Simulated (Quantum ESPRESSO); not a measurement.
# ZnSe (Stilleite): functionals and potentials for phonons, part 2 of 6

Aim: how far do the phonons of ZnSe (Stilleite) hang on the functional and the potentials?

Quantum ESPRESSO 7.5; DFT LDA, scalar-relativistic, plane waves, PseudoDojo norm-conserving pseudopotentials.

So far. Step 2 (A probe with smearing): A gap of 1.0 eV opens on this mesh, so the crystal is taken as an insulator; the start stands at -3.5 GPa. Step 4 (Ground state): The cell stands at 0 GPa, close enough for phonons.

## Step 5: Zone-centre response

At q = 0 one unit cell holds all displacements; symmetry groups them into irreducible representations that are solved one by one. The response to a field gives ε∞ and the Born charges, which polar modes need.

Contents of ph.in:

```
phonons
 &inputph
    prefix='x',
    outdir='./tmp',
    fildyn='g.dyn',
    tr2_ph=1.0d-18,
    epsil=.true.,
 /
0.000000000000 0.000000000000 0.000000000000
```

Started as:

```console
$ OMP_NUM_THREADS=1 mpirun -n 4 ph.x -nk 4 -in ph.in > ph.out
```

The program printed:

```text
[banners, grids, parts of the stress and lines that vanish by symmetry left out]
[banner, memory and clock lines left out]
Program PHONON v.7.5

     ./tmp/x.save/

     IMPORTANT: XC functional enforced from input :
     Exchange-correlation= PW
                           (   1   4   0   0   0   0   0)
     Any further DFT definition will be discarded
     Please, verify this is what you really want

     G-vector sticks info

     Reading collected, re-writing distributed wavefunctions in ./tmp/

     Number and degeneracy of irreps per q-point
       N         xq(1)         xq(2)         xq(3)   N irreps
       1   0.000000000   0.000000000   0.000000000       2
        3   3

     Calculation of q =    0.0000000   0.0000000   0.0000000

     phonons

     bravais-lattice index     =            0
     lattice parameter (alat)  =       7.4383  a.u.
     unit-cell volume          =     291.0069 (a.u.)^3
     number of atoms/cell      =            2
     number of atomic types    =            2
     kinetic-energy cut-off    =      86.0000  Ry
     charge density cut-off    =     344.0000  Ry
     convergence threshold     =      1.0E-18
     beta                      =       0.7000
     number of iterations used =            4
     Exchange-correlation= PW
                           (   1   4   0   0   0   0   0)

     celldm(1)=    7.43828  celldm(2)=    0.00000  celldm(3)=    0.00000
     celldm(4)=    0.00000  celldm(5)=    0.00000  celldm(6)=    0.00000

     crystal axes: (cart. coord. in units of alat)
               a(1) = ( -0.7071  0.0000  0.7071 )
               a(2) = (  0.0000  0.7071  0.7071 )
               a(3) = ( -0.7071  0.7071  0.0000 )

     reciprocal axes: (cart. coord. in units 2 pi/alat)
               b(1) = ( -0.7071 -0.7071  0.7071 )
               b(2) = (  0.7071  0.7071  0.7071 )
               b(3) = ( -0.7071  0.7071 -0.7071 )

     Atoms inside the unit cell:

     Cartesian axes

     site n.  atom      mass           positions (alat units)
        1  Zn     65.3800   tau(    1) = (    0.00000    0.00000    0.00000  )
        2  Se     78.9710   tau(    2) = (   -0.35355    0.35355    0.35355  )

     Computing dynamical matrix for
                    q = (   0.0000000   0.0000000   0.0000000 )

     25 Sym.Ops. (with q -> -q+G )

     G cutoff =  482.1078  (  31283 G-vectors)     FFT grid: ( 45, 45, 45)
     number of k points=    29
                       cart. coord. in units 2pi/alat
        k(    1) = (   0.0000000   0.0000000   0.0000000), wk =   0.0039062
        k(    2) = (  -0.0883883   0.0883883  -0.0883883), wk =   0.0312500
        k(    3) = (  -0.1767767   0.1767767  -0.1767767), wk =   0.0312500
        [... further k-points left out ...]

     PseudoPot. # 1 for Zn read from file:
     ./pseudo/Zn.upf
     Pseudo is Norm-conserving + core correction, Zval = 20.0
     Using radial grid of 1296 points,  6 beta functions with:
                l(1) =   0
                l(2) =   0
                l(3) =   1
                l(4) =   1
                l(5) =   2
                l(6) =   2

     PseudoPot. # 2 for Se read from file:
     ./pseudo/Se.upf
     Pseudo is Norm-conserving + core correction, Zval = 16.0
     Using radial grid of 1198 points,  6 beta functions with:
                l(1) =   0
                l(2) =   0
                l(3) =   1
                l(4) =   1
                l(5) =   2
                l(6) =   2

     Mode symmetry, T_d (-43m)  point group:

     Electric field:
     Dielectric constant
     Born effective charges as d Force / d E

     Atomic displacements:
     There are    2 irreducible representations

     Representation     1      3 modes -  To be done

     Representation     2      3 modes -  To be done

     Alpha used in Ewald sum =   2.8000

     Electric Fields Calculation

      iter #   1   av.it.:   8.7
      thresh= 1.000E-02 alpha_mix =  0.700 |ddv_scf|^2 =  1.339E-07

      iter #   2   av.it.:  16.6
      thresh= 3.659E-05 alpha_mix =  0.700 |ddv_scf|^2 =  1.061E-08

      iter #   3   av.it.:  16.4
      thresh= 1.030E-05 alpha_mix =  0.700 |ddv_scf|^2 =  3.775E-10

      iter #   4   av.it.:  16.5
      thresh= 1.943E-06 alpha_mix =  0.700 |ddv_scf|^2 =  5.371E-12

      iter #   5   av.it.:  16.2
      thresh= 2.318E-07 alpha_mix =  0.700 |ddv_scf|^2 =  1.922E-13

      iter #   6   av.it.:  16.8
      thresh= 4.384E-08 alpha_mix =  0.700 |ddv_scf|^2 =  6.957E-16

      iter #   7   av.it.:  17.0
      thresh= 2.638E-09 alpha_mix =  0.700 |ddv_scf|^2 =  1.915E-17

      iter #   8   av.it.:  17.3
      thresh= 4.376E-10 alpha_mix =  0.700 |ddv_scf|^2 =  5.785E-20

     End of electric fields calculation

          Dielectric constant in cartesian axis

          (       8.347850934       0.000000000      -0.000000000 )
          (       0.000000000       8.347850934      -0.000000000 )
          (      -0.000000000      -0.000000000       8.347850934 )

          Effective charges (d Force / dE) in cartesian axis without acoustic sum rule applied (asr)

           atom    1  Zn    Mean Z*:        1.97893
      Ex  (        1.97893        0.00000       -0.00000 )
      Ey  (       -0.00000        1.97893        0.00000 )
      Ez  (       -0.00000        0.00000        1.97893 )
           atom    2  Se    Mean Z*:       -2.03014
      Ex  (       -2.03014        0.00000        0.00000 )
      Ey  (        0.00000       -2.03014        0.00000 )
      Ez  (       -0.00000        0.00000       -2.03014 )

          Effective charges Sum: Mean:       -0.05121
             -0.05121       -0.00000       -0.00000
              0.00000       -0.05121        0.00000
              0.00000        0.00000       -0.05121

          Effective charges (d Force / dE) in cartesian axis with asr applied:
           atom    1  Zn    Mean Z*:        2.00453
      E*x (        2.00453       -0.00000       -0.00000 )
      E*y (       -0.00000        2.00453        0.00000 )
      E*z (       -0.00000        0.00000        2.00453 )
           atom    2  Se    Mean Z*:       -2.00453
      E*x (       -2.00453        0.00000        0.00000 )
      E*y (        0.00000       -2.00453       -0.00000 )
      E*z (        0.00000       -0.00000       -2.00453 )

     Representation #   1 modes #   1   2   3

     Self-consistent Calculation

      iter #   1   av.it.:  10.3
      thresh= 1.000E-02 alpha_mix =  0.700 |ddv_scf|^2 =  4.903E-06

      iter #   2   av.it.:  16.7
      thresh= 2.214E-04 alpha_mix =  0.700 |ddv_scf|^2 =  1.161E-06

      iter #   3   av.it.:  16.1
      thresh= 1.078E-04 alpha_mix =  0.700 |ddv_scf|^2 =  7.156E-10

      iter #   4   av.it.:  16.4
      thresh= 2.675E-06 alpha_mix =  0.700 |ddv_scf|^2 =  1.051E-11

      iter #   5   av.it.:  16.7
      thresh= 3.242E-07 alpha_mix =  0.700 |ddv_scf|^2 =  3.090E-13

      iter #   6   av.it.:  16.8
      thresh= 5.559E-08 alpha_mix =  0.700 |ddv_scf|^2 =  3.620E-15

[...]
End of self-consistent calculation

     Convergence has been achieved

     Representation #   2 modes #   4   5   6

     Self-consistent Calculation

[...]
iter #   3   av.it.:  16.8
      thresh= 9.214E-05 alpha_mix =  0.700 |ddv_scf|^2 =  2.802E-09

      iter #   4   av.it.:  17.2
      thresh= 5.294E-06 alpha_mix =  0.700 |ddv_scf|^2 =  3.633E-10

      iter #   5   av.it.:  16.9
      thresh= 1.906E-06 alpha_mix =  0.700 |ddv_scf|^2 =  1.662E-12

      iter #   6   av.it.:  17.3
      thresh= 1.289E-07 alpha_mix =  0.700 |ddv_scf|^2 =  7.542E-15

      iter #   7   av.it.:  17.1
      thresh= 8.685E-09 alpha_mix =  0.700 |ddv_scf|^2 =  2.265E-16

      iter #   8   av.it.:  17.6
      thresh= 1.505E-09 alpha_mix =  0.700 |ddv_scf|^2 =  2.106E-18

      iter #   9   av.it.:  17.6
      thresh= 1.451E-10 alpha_mix =  0.700 |ddv_scf|^2 =  6.740E-20

     End of self-consistent calculation

     Convergence has been achieved

     Number of q in the star =    1
     List of q in the star:
          1   0.000000000   0.000000000   0.000000000

          Dielectric constant in cartesian axis

          (       8.347850934       0.000000000      -0.000000000 )
          (       0.000000000       8.347850934      -0.000000000 )
          (      -0.000000000      -0.000000000       8.347850934 )

          Effective charges (d Force / dE) in cartesian axis without acoustic sum rule applied (asr)

           atom    1  Zn    Mean Z*:        1.97893
      Ex  (        1.97893        0.00000       -0.00000 )
      Ey  (       -0.00000        1.97893        0.00000 )
      Ez  (       -0.00000        0.00000        1.97893 )
           atom    2  Se    Mean Z*:       -2.03014
      Ex  (       -2.03014        0.00000        0.00000 )
      Ey  (        0.00000       -2.03014        0.00000 )
      Ez  (       -0.00000        0.00000       -2.03014 )

          Effective charges Sum: Mean:       -0.05121
             -0.05121       -0.00000       -0.00000
              0.00000       -0.05121        0.00000
              0.00000        0.00000       -0.05121

          Effective charges (d Force / dE) in cartesian axis with asr applied:
           atom    1  Zn    Mean Z*:        2.00453
      E*x (        2.00453       -0.00000       -0.00000 )
      E*y (       -0.00000        2.00453        0.00000 )
      E*z (       -0.00000        0.00000        2.00453 )
           atom    2  Se    Mean Z*:       -2.00453
      E*x (       -2.00453        0.00000        0.00000 )
      E*y (        0.00000       -2.00453       -0.00000 )
      E*z (        0.00000       -0.00000       -2.00453 )

     Diagonalizing the dynamical matrix

     q = (    0.000000000   0.000000000   0.000000000 )

 **************************************************************************
     freq (    1) =      -0.047023 [THz] =      -1.568519 [cm-1]
     freq (    2) =      -0.047023 [THz] =      -1.568519 [cm-1]
     freq (    3) =      -0.047023 [THz] =      -1.568519 [cm-1]
     freq (    4) =       6.574390 [THz] =     219.298054 [cm-1]
     freq (    5) =       6.574390 [THz] =     219.298054 [cm-1]
     freq (    6) =       6.574390 [THz] =     219.298054 [cm-1]
 **************************************************************************

     Mode symmetry, T_d (-43m)  point group:

     freq (   1-   3) =         -1.6  [cm-1]   --> T_2  G_15 P_4   I+R
     freq (   4-   6) =        219.3  [cm-1]   --> T_2  G_15 P_4   I+R
```

The job ended after 7.7 min (4 MPI ranks of Arm Neoverse V1, shared host; 31 min of CPU time).

Read from the output:

```
miss of the charge sum rule                                       : 0.05121 e
largest acoustic frequency at the zone centre before the sum rule : -1.57 cm⁻¹
highest optical zone-centre mode (no LO-TO term)                  : 219.3 cm⁻¹
lowest optical zone-centre mode                                   : 219.3 cm⁻¹
mean high-frequency dielectric constant                           : 8.348
largest Born charge in size (third of the trace)                  : 2.030 e
```

Born charge (rows field, columns displacement), before the sum rule (e), principal values of the symmetric part by kind of site:

```
atom  atoms with these values    low  middle   high   mean
 Zn1                        1   1.98    1.98   1.98   1.98
 Se2                        1  -2.03   -2.03  -2.03  -2.03
```

In full for Zn1:

```
1.98 0.00 0.00
0.00 1.98 0.00
0.00 0.00 1.98
```

High-frequency dielectric tensor:

```
8.35 0.00 0.00
0.00 8.35 0.00
0.00 0.00 8.35
```

The acoustic modes at Γ come out as far as 1.6 cm⁻¹ from zero, where they should vanish, a small numerical error; the Born charges miss their sum rule by 0.051 e, too much: mesh or cutoff is short for the field response.

## Step 6: Modes with the sum rule

A rigid shift of the crystal must cost nothing, but grids and finite bases break this; the acoustic sum rule is imposed before the matrix is diagonalised again. With Born charges the intensities follow, and the static dielectric tensor.

Contents of dynmat.in:

```
 &input
    fildyn='g.dyn',
    asr='simple',
    fileig='dynmat.eig',
    lperm=.true.,
 /
```

Started as:

```console
$ dynmat.x -in dynmat.in > dynmat.out
```

The program printed:

```text
[banner, memory and clock lines left out]
Program DYNMAT v.7.5

     Reading Dynamical Matrix from file g.dyn
     ...Force constants read
     ...epsilon and Z* read
     A direction for q was not specified:TO-LO splitting will be absent

     Polarizability (A^3 units)
     multiply by 0.289915 for Clausius-Mossotti correction
        25.214891    0.000000   -0.000000
         0.000000   25.214891   -0.000000
        -0.000000   -0.000000   25.214891

     IR activities are in (D/A)^2/amu units

# mode   [cm-1]    [THz]      IR
    1     -0.00   -0.0000    0.0000
    2     -0.00   -0.0000    0.0000
    3      0.00    0.0000    0.0000
    4    219.30    6.5744    2.5918
    5    219.30    6.5744    2.5918
    6    219.30    6.5744    2.5918

Electronic dielectric permittivity tensor (relative, adimensional)
         8.347851    0.000000   -0.000000
         0.000000    8.347851   -0.000000
        -0.000000   -0.000000    8.347851

 ... with zone-center polar mode contributions
        11.013310    0.000000   -0.000000
         0.000000   11.013310   -0.000000
        -0.000000   -0.000000   11.013310
```

It took 0.46 s on 1 thread.

Numbers from this step:

```yaml
mean_static_dielectric_constant: 11.01
```

Unit eigenvectors of the mass-weighted matrix after the sum rule; no LO-TO term. The modes at Γ (shares of kinetic energy by element, %):

```csv
mode,frequency (cm⁻¹),symmetry,Zn %,Se %
1,0.0,acoustic,45,55
2,0.0,acoustic,45,55
3,0.0,acoustic,45,55
4,219.3,T2,55,45
5,219.3,T2,55,45
6,219.3,T2,55,45
```

Displacements in mode 4 (219.3 cm⁻¹), the largest set to 1:
```
Zn1  1.00  0.00  0.00
Se2 -0.83  0.00  0.00
```

Degenerate modes summed, no LO-TO term. Lines of the infrared spectrum (strongest = 100):

```csv
position (cm⁻¹),lines merged,label,"IR intensity, relative"
219,3,T2,100
```

Static dielectric tensor (ions relaxed, fixed cell):

```
11.01  0.00  0.00
 0.00 11.01  0.00
 0.00  0.00 11.01
```

The rule moves no optical mode by more than 0.1 cm⁻¹.

## Step 7: Modes along a direction of q (1 0 0)

A longitudinal polar mode sets up a macroscopic field that stiffens it; the term hangs on the direction from which q goes to zero.

Contents of dynmat.in:

```
 &input
    fildyn='g.dyn',
    asr='simple',
    fileig='dynmat.eig',
    q(1)=1.0,
    q(2)=0.0,
    q(3)=0.0,
 /
```

Started as:

```console
$ dynmat.x -in dynmat.in > dynmat.out
```

The program printed:

```text
[banner, memory and clock lines left out]
Program DYNMAT v.7.5

     Reading Dynamical Matrix from file g.dyn
     ...Force constants read
     ...epsilon and Z* read

     Polarizability (A^3 units)
     multiply by 0.289915 for Clausius-Mossotti correction
        25.214891    0.000000   -0.000000
         0.000000   25.214891   -0.000000
        -0.000000   -0.000000   25.214891

     IR activities are in (D/A)^2/amu units

# mode   [cm-1]    [THz]      IR
    1     -0.00   -0.0000    0.0000
    2     -0.00   -0.0000    0.0000
    3      0.00    0.0000    0.0000
    4    219.30    6.5744    2.5918
    5    219.30    6.5744    2.5918
    6    251.89    7.5515    2.5918
```

Wall time 0.45 s (1 thread).

Numbers from this step:

```
highest mode moved by the LO-TO term : 251.9 cm⁻¹
```

Zone-centre frequencies as printed; negative means imaginary. Modes:

```
mode  frequency (cm⁻¹)
   1                 0
   2                 0
   3                 0
   4             219.3
   5             219.3
   6             251.9
```

The field moves one mode, from 219 to 252 cm⁻¹; the others stay.

## Step 8: Relaxing the cell and atoms, PBE, PseudoDojo NC

Each level has its own equilibrium cell, and frequencies belong to that cell.

The potential files change with the level, under the same file names as before.

This step: DFT PBE, scalar-relativistic, plane waves, PseudoDojo norm-conserving pseudopotentials (Quantum ESPRESSO 7.5).

Contents of relax.in:

```
 &control
    calculation='vc-relax',
    prefix='x',
    outdir='./tmp',
    pseudo_dir='./pseudo',
    tprnfor=.true.,
    tstress=.true.,
    forc_conv_thr=2.0d-05,
    etot_conv_thr=1.0d-07,
    nstep=40,
 /
 &system
    ibrav=0,
    nat=2,
    ntyp=2,
    ecutwfc=103,
    occupations='fixed',
    nbnd=20,
 /
 &electrons
    conv_thr=1.0d-11,
    mixing_beta=0.7,
    electron_maxstep=100,
 /
 &ions
 /
 &cell
    press_conv_thr=0.2,
 /
ATOMIC_SPECIES
 Zn     65.3800  Zn.upf
 Se     78.9710  Se.upf
CELL_PARAMETERS angstrom
    -2.783292649    0.000000000    2.783292649
     0.000000000    2.783292649    2.783292649
    -2.783292649    2.783292649    0.000000000
ATOMIC_POSITIONS crystal
 Zn     0.000000000   0.000000000   0.000000000
 Se     0.250000000   0.250000000   0.250000000
K_POINTS automatic
 8 8 8 0 0 0
```

Started as:

```console
$ OMP_NUM_THREADS=1 mpirun -n 4 pw.x -nk 4 -in relax.in > relax.out
```

The program printed:

```text
[banners, grids, parts of the stress and lines that vanish by symmetry left out]
[banner, memory and clock lines left out]
Program PWSCF v.7.5

[...]
kinetic-energy cutoff     =     103.0000  Ry
     charge density cutoff     =     412.0000  Ry
     scf convergence threshold =      1.0E-11
[...]
energy convergence thresh.=      1.0E-07
     force convergence thresh. =      2.0E-05
     press convergence thresh. =      2.0E-01
     Exchange-correlation= PBE
                           (   1   4   3   4   0   0   0)
[...]
24 Sym. Ops. (no inversion) found
[...]
number of k points=    29
[...]
End of self-consistent calculation
[...]
highest occupied, lowest unoccupied level (ev):     9.2354   10.7454
!    total energy              =    -660.65568927 Ry
[...]
convergence has been achieved in  10 iterations
[...]
kinetic-energy cutoff     =     103.0000  Ry
     charge density cutoff     =     412.0000  Ry
     scf convergence threshold =      1.0E-13
[...]
press convergence thresh. =      2.0E-01
     Exchange-correlation= PBE
                           (   1   4   3   4   0   0   0)
[...]
24 Sym. Ops. (no inversion) found
[...]
number of k points=    29
[...]
End of self-consistent calculation
[...]
highest occupied, lowest unoccupied level (ev):     7.8966    9.0582
!    total energy              =    -660.66073144 Ry
[...]
convergence has been achieved in  11 iterations
[...]
atom    1 type  1   force =     0.00000000    0.00000000    0.00000000
     atom    2 type  2   force =    -0.00000000    0.00000000   -0.00000000
     Total force =     0.000000     Total SCF correction =     0.000000
[...]
total   stress  (Ry/bohr**3)                   (kbar)     P=        0.04
[...]
XML data file, charge density, pseudopotentials, collected wavefunctions
```

Wall time 1.8 min (4 MPI ranks).

The steps of the relaxation:

```
step  energy less that of the first step (eV)  largest force (eV/Å)  pressure (GPa)  volume (Å³)
   1                                   0.0000                0.0000            6.12        43.12
   2                                  -0.0412                0.0000            3.65        44.48
   3                                  -0.0645                0.0000            1.31        46.01
   4                                  -0.0684                0.0000            0.12        46.91
   5                                  -0.0685                0.0000            0.01        47.01
   6                                  -0.0685                0.0000            0.00        47.01
   7                                  -0.0686                0.0000            0.00        47.01
```

```csv
"conventional cell, symmetrised",before,after,change
a (Å),5.567,5.729,+2.9 %
b (Å),5.567,5.729,+2.9 %
c (Å),5.567,5.729,+2.9 %
volume (Å³/atom),21.56,23.50,+9.0 %
```

The relaxed structure:

```cif
data_structure
_symmetry_space_group_name_H-M 'P 1'
_symmetry_Int_Tables_number 1
_cell_length_a 4.0510
_cell_length_b 4.0510
_cell_length_c 4.0510
_cell_angle_alpha 60.000
_cell_angle_beta 60.000
_cell_angle_gamma 60.000
_cell_volume 47.01
loop_
_atom_site_label
_atom_site_type_symbol
_atom_site_fract_x
_atom_site_fract_y
_atom_site_fract_z
_atom_site_occupancy
Zn1 Zn 0.00000 0.00000 0.00000 1
Se2 Se 0.25000 0.25000 0.25000 1
```

Read from the output:

```yaml
volume_per_atom: 23.50 Å³
pressure: 0.004 GPa
gap_on_the_k_mesh: 1.162 eV
```

The volume changes by +9.0 % from the cell with which this run began.

(Part 2 of 6 ends here.)

[Host names and launcher messages were left out of these logs when they were recorded.]

[Logs are printed without paths, hosts, clocks, repeated set-up lines and the standing remarks that a program may print on its own settings, such as how far it seeks lower states.]

[Hosts, paths, dates, database ids (printed as entryN), source tags and the programs' standing remarks are cut or masked in the printed files.]
